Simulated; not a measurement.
# SiC (F-43m):C_Si, thermodynamic levels from a 54-atom cell, part 2 of 2

Charge states of C_Si in SiC (F-43m), set against the band edges. Model: a cell of 54 host atoms with 1 Si taken out and 1 C put in.

Place-levels on r2SCAN runs: charge-transition levels and formation energies with image-charge correction and potential alignment at the atomic sites.

So far. Step 3 (place-levels, r2SCAN): Under r2SCAN the gap is 1.71 eV, (+2/+1) 0.00 (with band filling), (+1/0) -0.02 (outside the gap) (with band filling), (0/−1) 1.76 (outside the gap) (with band filling), (−1/−2) 1.74 (outside the gap) (with band filling) eV.

### 3. place-levels, r2SCAN (continued)

Levels between the charges placed, in eV above the valence top:

|  | gap (eV) | (+2/+1) | (+1/0) | (0/−1) | (−1/−2) |
| --- | --- | --- | --- | --- | --- |
| r2SCAN | 1.71 | 0.00 | -0.02 | 1.76 | 1.74 |

Corrections by state:

| charge | moment (μB) | image terms and alignment (eV) | band filling (eV) | ε used | over the lowest of its charge, as the program ranks them, band filling apart (eV) |
| --- | --- | --- | --- | --- | --- |
| +2 | 0.0 | 0.129 | -0.690 | 10.34 | 0.000 |
| +1 | 1.0 | -0.059 | -0.187 | 10.34 | 0.000 |
| 0 | 0.0 | 0.000 | - | - | 0.000 |
| −1 | 1.0 | 0.360 | -0.785 | 10.34 | 0.000 |
| −2 | 0.0 | 1.072 | -1.954 | 10.34 | 0.000 |
| +2 | 2.0 | 0.136 | - | 10.34 | 0.136 |
| −2 | 2.0 | 1.071 | - | 10.34 | 0.775 |

The charged structures listed were also run neutral, and place-levels reads from each pair, by the potential or the spins, how wide the charge is by which they differ; that can be the carrier of either run.

| charge | rms radius (Å) | spread where it is widest against the cell (Å) | wide from (Å) | reading |
| --- | --- | --- | --- | --- |
| +2 | 5.0 | 2.97 | 1.31 | wide |
| +1 | 5.0 | 2.96 | 1.31 | wide |
| −1 | 6.3 | 3.64 | 1.31 | wide |
| −2 | 6.3 | 3.64 | 1.31 | wide |

The neutral runs of these pairs need not share the spin of the lowest neutral state, and very wide values only mean spread over the cell.

From the program's caveats on the states, each cut to its opening words:

- charge +2, +1 (1 μB): it parts from the run at its places by a charge that spreads by about 3 Å along one vector (1.3 Å or more is wide), by its potential at epsilon 7.01, taken for [...]
- charge +2: a band-filling correction moves a carrier to the host's band edge, which changes its energy by -0.690 eV
- charge +2: its alignment with the host at atomic sites is doubtful: the mean over the far sites moves by -0.1208 eV from their farther parts to their nearer, more than [...]
- charge +2, +1 (1 μB), −2 (2 μB): filled levels lie above empty ones at the fixed electron count
- charge +1 (1 μB): a band-filling correction moves a carrier to the host's band edge, which changes its energy by -0.187 eV
- charge +1 (1 μB): its alignment with the host at atomic sites is doubtful: the mean over the far sites moves by -0.1422 eV from their farther parts to their nearer, more than [...]
- charge +1 (1 μB), −1 (1 μB), +2 (2 μB), −2 (2 μB): flagged: stability check not made
- charge 0: its alignment with the host at atomic sites is doubtful: the mean over the far sites moves by -0.1653 eV from their farther parts to their nearer, more than [...]
- charge −1 (1 μB), −2: it parts from the run at its places by a charge that spreads by about 3.6 Å along one vector (1.3 Å or more is wide), by its potential at epsilon 7.01, taken [...]
- charge −1 (1 μB): a band-filling correction moves a carrier to the host's band edge, which changes its energy by -0.785 eV
- charge −1 (1 μB): its alignment with the host at atomic sites is doubtful: the mean over the far sites moves by -0.1988 eV from their farther parts to their nearer, more than [...]
- charge −2: a band-filling correction moves a carrier to the host's band edge, which changes its energy by -1.954 eV
- charge −2: its alignment with the host at atomic sites is doubtful: the mean over the far sites moves by -0.2282 eV from their farther parts to their nearer, more than [...]
- charge +2 (2 μB): it parts from the run at its places by a charge that spreads by about 2.8 Å along one vector (1.3 Å or more is wide), by its potential at epsilon 7.01, taken [...]

Formation energies (eV), elemental references (Δμ(Si) = 0.00 eV, Δμ(C) = 0.00 eV):

| charge | Fermi level at the valence top | at the conduction bottom |
| --- | --- | --- |
| +2 | 4.02 | 7.45 |
| +1 | 4.02 | 5.74 |
| 0 | 4.00 | 4.00 |
| −1 | 5.76 | 4.05 |
| −2 | 7.50 | 4.08 |

### 4. Levels against the band edges, PBEsol

PBEsol on the same structure is run to see how far the result rests on the functional, though not on the errors that semilocal functionals share.

Input file qm2.pbesol/input.yaml:

```yaml
crystal:
  checkpoint: "../qm2.relax.run"
  host: checkpoint
total_charge: -2
basis:
  ecutwfc: 420
  xc_grid: 2
hamiltonian:
  xc: pbesol
kpoints:
  mp_grid: { grid: [2, 2, 2], shift: [0.5, 0.5, 0.5] }
scf:
  occupations: { method: fermi_dirac, width: 0.01 }
  max_iter: 60
output:
  forces: true
  eigenvalues: true
  charged_corrections:
    epsilon: 7.01
    static_epsilon: 10.34
    defect_position: [0.333333, 0.666667, 0.666667]
  eigenstates: { localisation: true }
  populations: true
  band_densities: [{ bands: [v1, v1] }, { bands: [c1, c1] }]
  write_density: true
  write_potential: true
  volumetric_format: npy
  elf: true
checkpoint:
  write: "../qm2.pbesol.run"
  compress: false
  write_wavefunctions: false
  write_every: 100000
```

It took 32 s on 4 threads of Arm Neoverse V1, shared host; peak memory 1.9 GiB.

Input file levels.pbesol.yaml:

```yaml
host:
  run: host.pbesol.run
  levels_from: { run: edges.pbesol.run }
states: [qm2.pbesol.run, qm1_M1.pbesol.run, q0.pbesol.run, qp1_M1.pbesol.run, qp2.pbesol.run, qm2_M2.pbesol.run, qp2_M2.pbesol.run]
geometry_from:
  qm2.pbesol.run: qm2.relax.run
  qm1_M1.pbesol.run: qm1_M1.relax.run
  q0.pbesol.run: q0.relax.run
  qp1_M1.pbesol.run: qp1_M1.relax.run
  qp2.pbesol.run: qp2.relax.run
  qm2_M2.pbesol.run: qm2_M2.relax.run
  qp2_M2.pbesol.run: qp2_M2.relax.run
  host.pbesol.run: host.relax.run
chemical_potentials:
  Si:
    energy: -621.491642
    dataset: "<sha256 of the dataset>"
  C:
    energy: -246.667945
    dataset: <sha256 of the dataset>
```

Command:

```bash
$ dft place-levels levels.pbesol.yaml -- --threads 4 --pin off --max-ram 7536MiB
```

Numbers of over 12 decimals in the logs are rounded to 6 here.

What it wrote:

```text
[...]
(+1/0) 0.000 eV above the valence edge (-0.180 eV without the band-filling correction), 1.243 eV under the conduction edge
[...]
formation energy of charge +2: +3.698 eV with the Fermi level at the valence edge
formation energy of charge +1: +3.698 eV with the Fermi level at the valence edge
formation energy of charge 0: +3.698 eV with the Fermi level at the valence edge
formation energy of charge -1: +4.977 eV with the Fermi level at the valence edge
formation energy of charge -2: +6.239 eV with the Fermi level at the valence edge
  edges by pbesol of host.levels_from (edges.pbesol.run), its mesh sampled to repeats of 33.89 Å (the valence edge +0.096 eV and the conduction edge -0.480 eV from those of the host's own run), gap 1.243 eV; the host is sampled to repeats of 18.48 Å
[... the lines on each state left out ...]
```

Elapsed: 0.52 s, on 4 threads.

Under PBEsol the gap is 1.24 eV, (+2/+1) 0.00 (with band filling), (+1/0) 0.00 (with band filling), (0/−1) 1.28 (outside the gap) (with band filling), (−1/−2) 1.26 (outside the gap) (with band filling) eV; the stage before (r2SCAN) gave a gap of 1.71 eV and levels within 0.48 eV of these.

### 5. Side by side

Levels between neighbouring charges, in eV above each run's own valence top:

|  | gap (eV) | (+2/+1) | (+1/0) | (0/−1) | (−1/−2) | CPU time a state at this stage (restarts are quicker than cold starts) |
| --- | --- | --- | --- | --- | --- | --- |
| r2SCAN, 2×2×2 shifted mesh | 1.71 | 0.00 | -0.02 | 1.76 | 1.74 | 2.8 min |
| PBEsol on r2SCAN structures, 2×2×2 shifted mesh | 1.24 | 0.00 | 0.00 | 1.28 | 1.26 | 3.3 min |

### 6. Results

```json
{"gap of the host": "1.71 eV (r2SCAN)", "level (plus 2/plus 1)": "0.00 eV above the valence top, not a change between lowest states (-0.50 eV above the valence top without the band-filling term)", "level (plus 1/0)": "0.02 eV below the valence top, not a change between lowest states (-0.21 eV above the valence top without the band-filling term)", "level (0/minus 1)": "1.76 eV above the valence top, past the conduction bottom, not a change between lowest states (2.55 eV above the valence top without the band-filling term)", "level (minus 1/minus 2)": "1.74 eV above the valence top, past the conduction bottom, not a change between lowest states (2.91 eV above the valence top without the band-filling term)", "lowest of the charges placed, just above the valence top (0.02 eV)": "0", "lowest of the charges placed, just below the conduction bottom (0.02 eV)": "0", "lowest formation energy at mid-gap of the charges run, elemental references": "4.00 eV"}
```

What this shows: Of the charges placed (−2, −1, 0, +1 and +2), 0 is the lowest from 0.02 eV above the valence top to 0.02 eV below the conduction bottom, a gap of 1.71 eV. States placed: +2 at 0 μB and 2 μB; +1 at 1 μB; 0 at 0 μB; −1 at 1 μB; −2 at 0 μB and 2 μB. Other spin states or structures, where not listed, weren't placed. The program finds carriers beyond a band edge of the host and adds a band-filling term at charge −2 (-1.95 eV), −1 (-0.78 eV), +1 (-0.19 eV) and +2 (-0.69 eV); steps to such a charge show no bound level, and a defect level inside a band would be read the same way. The program doubts the alignment of potentials for at least one state, a sign that the cell is small. What this leaves open: r2SCAN makes the gap too small and tends to spread out bound carriers.

Comparison with the measured values:

| quantity | measured | PBEsol | r2SCAN |
| --- | --- | --- | --- |
| band gap (least gap of the host) (eV) | 2.4 | 1.24 (-1.16 eV) | 1.71 (-0.69 eV) |

Measured values from pmc:7200658 (2020).

**Verdict.** For the band gap, of the levels listed nearest comes r2SCAN (-0.69 eV, a clear miss) and farthest PBEsol (-1.16 eV, a clear miss). Local and semilocal functionals usually give gaps below the measured ones. Zero-point and thermal motion shift the measured gap.

[Logs are printed without paths, hosts, clocks, repeated set-up lines and the standing remarks that a program may print on its own settings, such as how far it seeks lower states.]

[Hosts, paths, dates, database ids (printed as entryN), source tags and the programs' standing remarks are cut or masked in the printed files.]

[Where a table of states has a column of steps, it counts the stored structures, which are thinned; the runs took as many ionic steps or more.]

[A defect's name tells the site on which it was built; relaxed atoms can leave that site.]

[For some hosts the program warned that the k-mesh of the response run may be too coarse for force constants and the static dielectric constant; such warnings are not shown here.]
